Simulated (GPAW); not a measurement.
# GeSe: G0W0 on several meshes in GPAW

How does the mesh move the gap of GeSe?

Program: GPAW 26.7.0. Level of theory: LDA and many-body steps on it, plane waves. Results are calculated unless marked as measured.

The database entry behind the starting cell differs from later determinations by our own check (about 0.3 % short), so it need not match the best structure at ambient conditions.

## (1) Set-up

The cell holds 4 atoms: 2 Ge and 2 Se. Cell: a = 3.820 Å, b = 4.380 Å, c = 13.800 Å, α = 90.0°, β = 90.0°, γ = 90.0°. It derives from GeSe. Vacuum lies along c.

As a file:

```xyz
4
Lattice="3.8200 0.0000 0.0000 0.0000 4.3800 0.0000 0.0000 0.0000 13.8000" Properties=species:S:1:pos:R:3
Ge    2.8650    2.6543    5.5081
Ge    0.9550    0.4643    8.2919
Se    2.8650    2.1769    8.0006
Se    0.9550    4.3669    5.7994
```

## (2) Empty states on the mesh, 6×4×1 mesh, 253 bands

This step: GPAW 26.7.0; DFT, LDA, plane waves, PAW.

The sums over transitions need many empty states on a uniform mesh; this step solves for them.

Input file run.py:

```python
import json
import numpy as np
from gpaw.mpi import world
from gpaw import GPAW

calc = GPAW('gs.gpw').fixed_density(kpts={'size': (6, 4, 1), 'gamma': True},
    nbands=295,
    convergence={'bands': 253},
    update_fermi_level=True,
    txt='nscf.txt')
calc.write('full.gpw', mode='all')
res = {}
kpts = calc.get_ibz_k_points()
res['kpts'] = kpts
res['eigenvalues'] = [calc.get_eigenvalues(kpt=k) for k in range(len(kpts))]
res['n_electrons'] = calc.get_number_of_electrons()

if world.rank == 0:
    with open('result.json', 'w') as f:
        json.dump(res, f, default=lambda x: x.tolist())
```

Command:

```console
$ mpirun -n 4 gpaw python run.py
```

Numbers of over 12 decimals in the logs are rounded to 6 here.

The log of the run:

```text
Diagonalizing LCAO Hamiltonian
Converting LCAO to pw mode
convergence criteria:
- Maximum integral of absolute [eigenst]ate change: 4e-08 eV^2 / valence electron
maximum number of iterations: 100

SCF iterations
|iter     |     time |      energy | eigst |  dens |
|iter:   1|  |             | +4.54 |       |
|iter:   2|  |             | +3.33 |       |
|iter:   3|  |             | +2.20 |       |
[...]
|iter:  15|  |             | -6.93 |       |
|iter:  16|  |             | -7.22 |       |
|iter:  17|  |             | -7.48c|       |
SCF steps: 17
  __  _  _
 | _ |_)|_||  |
 |__||  | ||/\| - 26.7.0

Input parameters:
  mode=PW(ecut=450.000000),
  convergence={'bands': 253},
  gpts=array([20, 24, 70]),
  kpts=MonkhorstPack(size=(6, 4, 1), gamma=True),
  maxiter=100,
  nbands=295,
  occupations=Occupations(name='fermi-dirac', width=0.001, fixmagmom=False),
  parallel={},
  xc=XC(name='LDA')
# Writing to full.gpw (mode='all')
  [... matrices ...]

timing:  # [seconds]
  Total: 0.095  # ━━━━━━━━━━━━━━━━━━━━━━━━━━━━━━━━━━━━━━━━━━━━━━━━━━━━━━━━━━━
```

The job ended after 3.2 min (4 MPI ranks of Arm Neoverse V2, shared host; peak memory 1.4 GiB; 13 min of CPU time).

This step gave:

```
gap                                                           : 1.104 eV
k of the valence top                                          : 0, 0, 0
k of the conduction bottom                                    : 0, 0, 0
least direct gap                                              : 1.104 eV
k points computed                                             : 14
lowest point of the top converged band, above the valence top : 57.4034 eV
```

On this mesh the gap is 1.104 eV.

## (3) 6×4×1

G0W0 replaces the xc potential by the self-energy, built once from these orbitals. Only a window of levels is corrected, while the sums run over the empty bands that the input names.

This step: G0W0 on LDA, plane waves, PAW.

Input file run.py:

```python
import json
import numpy as np
from gpaw.mpi import world
from gpaw.response.g0w0 import G0W0

gw = G0W0('full.gpw',
    filename='gw',
    kpts=[0],
    bands=(8, 12),
    ecut=36,
    nbands=113,
    truncation='2D',
    integrate_gamma='sphere',
    q0_correction=True,
    frequencies={'type': 'nonlinear', 'domega0': 0.15, 'omega2': 15.0},
    eta=0.1,
    nblocksmax=True)
gw.calculate()
res = {mode: {k: v for k, v in r.items() if k != 'sigma_eskwn'}
       for mode, r in gw.all_results.items()}

if world.rank == 0:
    with open('result.json', 'w') as f:
        json.dump(res, f, default=lambda x: x.tolist())
```

Command:

```console
$ mpirun -n 4 gpaw python run.py
```

The log of the run:

```text
Using integrator: PointIntegrator
NonLinearFrequencyDescriptor(from 0.000 to 49.146 eV, 140 points)
Nonperiodic BCs:  [False False  True]
Using integrator: PointIntegrator
NonLinearFrequencyDescriptor(from 0.000 to 49.146 eV, 140 points)
Nonperiodic BCs:  [False False  True]
Applying analytical 2D correction to W:
    Evaluating Gamma point contribution to W on a 19x25x1 grid
  ___  _ _ _
 |   || | | |
 | | || | | |
 |__ ||_____|
 |___|

BZ k-points: Symmetries present (total): 1

  [... matrices ...]
24 k-points: 6 x 4 x 1 Monkhorst-Pack grid + [1/12,1/8,0.000000]
14 k-points in the irreducible part of the Brillouin zone
       k-points in crystal coordinates                weights
   0:     0.00000000    0.00000000    0.00000000          1/24
   1:     0.00000000    0.25000000    0.00000000          2/24
   2:     0.00000000    0.50000000    0.00000000          1/24
   3:     0.16666667   -0.25000000    0.00000000          2/24
   4:     0.16666667    0.00000000    0.00000000          2/24
   5:     0.16666667    0.25000000    0.00000000          2/24
   6:     0.16666667    0.50000000    0.00000000          2/24
   7:     0.33333333   -0.25000000    0.00000000          2/24
   8:     0.33333333    0.00000000    0.00000000          2/24
   9:     0.33333333    0.25000000    0.00000000          2/24
          ...
  13:     0.50000000    0.50000000    0.00000000          1/24

Distributing spins, k-points and bands (1 x 1 x 4) over 1 process
Number of blocks: 4

Quasi particle states:
k-points (IBZ indices): [0]
Band range: (8, 12)
  [... matrices ...]
Computational parameters:
Plane wave cut-off: 36 eV
Number of bands: 113
Coulomb cutoff: 2D
Broadening: 0.1 eV

fxc modes: GW
Kernel: RPA
Using full-frequency real axis integration
Summing all q:

Calculating screened Coulomb potential
2D Coulomb truncation
NonLinearFrequencyDescriptor(from 0.000 to 49.146 eV, 140 points)
Removing empty qpoint cache files...

Calculating chi0 body with:
    Ground state adapter containing:
    Number of spins: 1
    Number of kpoints: 24
    Number of irreducible kpoints: 14
    Number of completely occupied states: 10
    Number of partially occupied states: 10
    Occupied states memory: 5.126953125 M / cpu

    Linear response parametrization:
    q_c: [1.3877787807814457e-17, 0.0, 0.0]
    Number of frequency points: 140
    Planewave cutoff: 36.0
    Number of bands: 113
    Number of planewaves: 103
    Broadening (eta): 0.1
    comm.size: 4
    kncomm.size: 1
    blockcomm.size: 4

    Memory estimate of potentially large arrays:
        chi0_wGG: 5.665817 M / cpu
Integrating chi0 body.

Symmetries of q_c:
    Direct symmetries (Uq -> q): 1
    Indirect symmetries (TUq -> q): 1
In total 2 allowed symmetries.

  [... matrices ...]
14 groups of equivalent kpoints. 41.666667% reduction.

Integral kind: spectral function
Integrating chi0 head and wings.

Symmetries of q_c:
    Direct symmetries (Uq -> q): 1
    Indirect symmetries (TUq -> q): 1
In total 2 allowed symmetries.

  [... matrices ...]
14 groups of equivalent kpoints. 41.666667% reduction.

Integral kind: spectral function wings

Calculating chi0 body with:
    Ground state adapter containing:
    Number of spins: 1
    Number of kpoints: 24
    Number of irreducible kpoints: 14
    Number of completely occupied states: 10
    Number of partially occupied states: 10
    Occupied states memory: 5.126953125 M / cpu

[... the further q-points ...]

Results:
f:      Occupation numbers
eps:     KS-eigenvalues [eV]
vxc:     KS vxc [eV]
exx:     Exact exchange [eV]
sigma:   Self-energies [eV]
dsigma:  Self-energy derivatives
Z:       Renormalization factors
qp:      QP-energies [eV]

k-point 0 (0): (0.000, 0.000, 0.000)                GW
band       f     eps     vxc     exx   sigma  dsigma       Z      qp
                                                                   GW
   8   1.000  -2.174 -15.107 -17.018   1.996  -0.375   0.727  -2.112
   9   1.000  -0.701 -15.443 -16.883   1.587  -0.352   0.740  -0.592
  10   0.000   0.403 -10.098  -6.349  -2.560  -0.322   0.757   1.302
  11   0.000   1.972 -11.467  -7.070  -3.100  -0.332   0.751   2.945
```

Run time: 49 s. Hardware: 4 MPI ranks; peak memory 1.4 GiB.

This step gave:

* G0W0 gap on the points computed: 1.894 eV
* least direct G0W0 gap on the computed points: 1.894 eV
* Z at the valence top: 0.7399
* Z at the conduction bottom: 0.7566
* starting gap on the mesh: 1.104 eV
* k of the valence top: 0, 0, 0
* k of the conduction bottom: 0, 0, 0

The gap on the mesh goes from 1.10 eV to 1.89 eV, a correction of +0.79 eV.

## (4) Empty states on the mesh, 4×4×1 mesh, 123 bands

This step: DFT, LDA, plane waves, PAW.

Input file run.py:

```python
import json
import numpy as np
from gpaw.mpi import world
from gpaw import GPAW

calc = GPAW('gs.gpw').fixed_density(kpts={'size': (4, 4, 1), 'gamma': True},
    nbands=143,
    convergence={'bands': 123},
    update_fermi_level=True,
    txt='nscf.txt')
calc.write('full.gpw', mode='all')
res = {}
kpts = calc.get_ibz_k_points()
res['kpts'] = kpts
res['eigenvalues'] = [calc.get_eigenvalues(kpt=k) for k in range(len(kpts))]
res['n_electrons'] = calc.get_number_of_electrons()

if world.rank == 0:
    with open('result.json', 'w') as f:
        json.dump(res, f, default=lambda x: x.tolist())
```

Command:

```console
$ mpirun -n 4 gpaw python run.py
```

The log of the run:

```text
Diagonalizing LCAO Hamiltonian
Converting LCAO to pw mode
convergence criteria:
- Maximum integral of absolute [eigenst]ate change: 4e-08 eV^2 / valence electron
maximum number of iterations: 100

SCF iterations
|iter     |     time |      energy | eigst |  dens |
|iter:   1|  |             | +4.14 |       |
|iter:   2|  |             | +2.87 |       |
|iter:   3|  |             | +1.71 |       |
[...]
|iter:  13|  |             | -6.62 |       |
|iter:  14|  |             | -7.23 |       |
|iter:  15|  |             | -7.46c|       |
SCF steps: 15
  __  _  _
 | _ |_)|_||  |
 |__||  | ||/\| - 26.7.0

Input parameters:
  mode=PW(ecut=450.000000),
  convergence={'bands': 123},
  gpts=array([20, 24, 70]),
  kpts=MonkhorstPack(size=(4, 4, 1), gamma=True),
  maxiter=100,
  nbands=143,
  occupations=Occupations(name='fermi-dirac', width=0.001, fixmagmom=False),
  parallel={},
  xc=XC(name='LDA')
# Writing to full.gpw (mode='all')
  [... matrices ...]

timing:  # [seconds]
  Total: 0.074  # ━━━━━━━━━━━━━━━━━━━━━━━━━━━━━━━━━━━━━━━━━━━━━━━━━━━━━━━━━━━
```

It took 43 s on 4 MPI ranks; peak memory 0.92 GiB.

This step gave:

* gap: 1.104 eV
* k of the valence top: 0, 0, 0
* k of the conduction bottom: 0, 0, 0
* least direct gap: 1.104 eV
* k points computed: 10
* lowest point of the top converged band, above the valence top: 33.52 eV

On this mesh the gap is 1.104 eV.

## (5) 4×4×1

This step: G0W0 on LDA, plane waves, PAW.

Input file run.py:

```python
import json
import numpy as np
from gpaw.mpi import world
from gpaw.response.g0w0 import G0W0

gw = G0W0('full.gpw',
    filename='gw',
    kpts=[0],
    bands=(8, 12),
    ecut=36,
    nbands=113,
    truncation='2D',
    integrate_gamma='sphere',
    q0_correction=True,
    frequencies={'type': 'nonlinear', 'domega0': 0.15, 'omega2': 15.0},
    eta=0.1,
    nblocksmax=True)
gw.calculate()
res = {mode: {k: v for k, v in r.items() if k != 'sigma_eskwn'}
       for mode, r in gw.all_results.items()}

if world.rank == 0:
    with open('result.json', 'w') as f:
        json.dump(res, f, default=lambda x: x.tolist())
```

Command:

```console
$ mpirun -n 4 gpaw python run.py
```

The log of the run:

```text
Using integrator: PointIntegrator
NonLinearFrequencyDescriptor(from 0.000 to 49.146 eV, 140 points)
Nonperiodic BCs:  [False False  True]
Using integrator: PointIntegrator
NonLinearFrequencyDescriptor(from 0.000 to 49.146 eV, 140 points)
Nonperiodic BCs:  [False False  True]
Applying analytical 2D correction to W:
    Evaluating Gamma point contribution to W on a 29x25x1 grid
  ___  _ _ _
 |   || | | |
 | | || | | |
 |__ ||_____|
 |___|

BZ k-points: Symmetries present (total): 1

  [... matrices ...]
16 k-points: 4 x 4 x 1 Monkhorst-Pack grid + [1/8,1/8,0.000000]
10 k-points in the irreducible part of the Brillouin zone
       k-points in crystal coordinates                weights
   0:     0.00000000    0.00000000    0.00000000          1/16
   1:     0.00000000    0.25000000    0.00000000          2/16
   2:     0.00000000    0.50000000    0.00000000          1/16
[...]
8:     0.50000000    0.25000000    0.00000000          2/16
   9:     0.50000000    0.50000000    0.00000000          1/16

Distributing spins, k-points and bands (1 x 1 x 4) over 1 process
Number of blocks: 4

Quasi particle states:
k-points (IBZ indices): [0]
Band range: (8, 12)
  [... matrices ...]
Computational parameters:
Plane wave cut-off: 36 eV
Number of bands: 113
Coulomb cutoff: 2D
Broadening: 0.1 eV

fxc modes: GW
Kernel: RPA
Using full-frequency real axis integration
Summing all q:

Calculating screened Coulomb potential
2D Coulomb truncation
NonLinearFrequencyDescriptor(from 0.000 to 49.146 eV, 140 points)
Removing empty qpoint cache files...

Calculating chi0 body with:
    Ground state adapter containing:
    Number of spins: 1
    Number of kpoints: 16
    Number of irreducible kpoints: 10
    Number of completely occupied states: 10
    Number of partially occupied states: 10
    Occupied states memory: 5.126953125 M / cpu

    Linear response parametrization:
    q_c: [0.0, 0.0, 0.0]
    Number of frequency points: 140
    Planewave cutoff: 36.0
    Number of bands: 113
    Number of planewaves: 103
    Broadening (eta): 0.1
    comm.size: 4
    kncomm.size: 1
    blockcomm.size: 4

    Memory estimate of potentially large arrays:
        chi0_wGG: 5.665817 M / cpu
Integrating chi0 body.

Symmetries of q_c:
    Direct symmetries (Uq -> q): 1
    Indirect symmetries (TUq -> q): 1
In total 2 allowed symmetries.

  [... matrices ...]
10 groups of equivalent kpoints. 37.5% reduction.

Integral kind: spectral function
Integrating chi0 head and wings.

Symmetries of q_c:
    Direct symmetries (Uq -> q): 1
    Indirect symmetries (TUq -> q): 1
In total 2 allowed symmetries.

  [... matrices ...]
10 groups of equivalent kpoints. 37.5% reduction.

Integral kind: spectral function wings

Calculating chi0 body with:
    Ground state adapter containing:
    Number of spins: 1
    Number of kpoints: 16
    Number of irreducible kpoints: 10
    Number of completely occupied states: 10
    Number of partially occupied states: 10
    Occupied states memory: 5.126953125 M / cpu

    Linear response parametrization:
[... the further q-points ...]

Results:
f:      Occupation numbers
eps:     KS-eigenvalues [eV]
vxc:     KS vxc [eV]
exx:     Exact exchange [eV]
sigma:   Self-energies [eV]
dsigma:  Self-energy derivatives
Z:       Renormalization factors
qp:      QP-energies [eV]

k-point 0 (0): (0.000, 0.000, 0.000)                GW
band       f     eps     vxc     exx   sigma  dsigma       Z      qp
                                                                   GW
   8   1.000  -2.174 -15.107 -17.090   2.037  -0.374   0.728  -2.135
   9   1.000  -0.701 -15.443 -16.872   1.536  -0.357   0.737  -0.622
  10   0.000   0.403 -10.098  -6.349  -2.528  -0.320   0.758   1.328
  11   0.000   1.972 -11.467  -7.060  -3.108  -0.335   0.749   2.945
```

The job ended after 25 s (4 MPI ranks; peak memory 1.2 GiB).

This step gave:

* G0W0 gap on the points computed: 1.950 eV
* least direct G0W0 gap on the computed points: 1.950 eV
* Z at the valence top: 0.7367
* Z at the conduction bottom: 0.7576
* starting gap on the mesh: 1.104 eV
* k of the valence top: 0, 0, 0
* k of the conduction bottom: 0, 0, 0

Against G0W0 in GPAW (6×4×1 mesh, 113 bands, screening to 36 eV, full frequency, Hilbert transform), the gap moves by +0.056 eV.

## (6) Side by side

Times are wall times on 4 MPI ranks of Arm Neoverse V2, shared host, good to a factor of about two.

| run | mesh | bands | screening cutoff (eV) | DFT gap (eV) | gap on the mesh (eV) | direct (eV) | time |
| --- | --- | --- | --- | --- | --- | --- | --- |
| 6×4×1 | 6×4×1 | 113 | 36 | 1.104 | 1.894 | 1.894 | 49 s |
| 4×4×1 | 4×4×1 | 113 | 36 | 1.104 | 1.950 | 1.950 | 25 s |

## (7) Outcome

```
6×4×1        : 1.894 eV
4×4×1        : 1.950 eV
known limits : not at the basis limit; no spin-orbit coupling
```

What this shows: 4×4×1: +0.056 eV against 6×4×1. Bands and cutoff are finite, so the gap is not at the basis limit. The miss can reach some tenths of an eV and take either sign; the mesh is an error of its own. These stock PAW sets were not made for GW; the filled d or f shell of Ge and Se lies in the frozen core, which bears on start and correction. In the G0W0 runs levels were corrected at 1 k point alone, so a gap called «on the mesh» is the least over those, and an edge elsewhere would be missed. Mesh or cutoff lie under what a gap needs, so these runs test behaviour and cost; their gaps are not to be quoted. The many-body steps are scalar-relativistic: spin-orbit coupling is not in them.

[Paths, hosts, dates, memory and timing lines, banners, echoed tables and standing remarks are left out of the program output.]

[Logs are printed without paths, hosts, clocks, repeated set-up lines and the standing remarks that a program may print on its own settings, such as how far it seeks lower states.]

[Runs of the session that timed out or met a known fault of the program may be left out.]

[Hosts, paths, dates, database ids (printed as entryN), source tags and the programs' standing remarks are cut or masked in the printed files.]
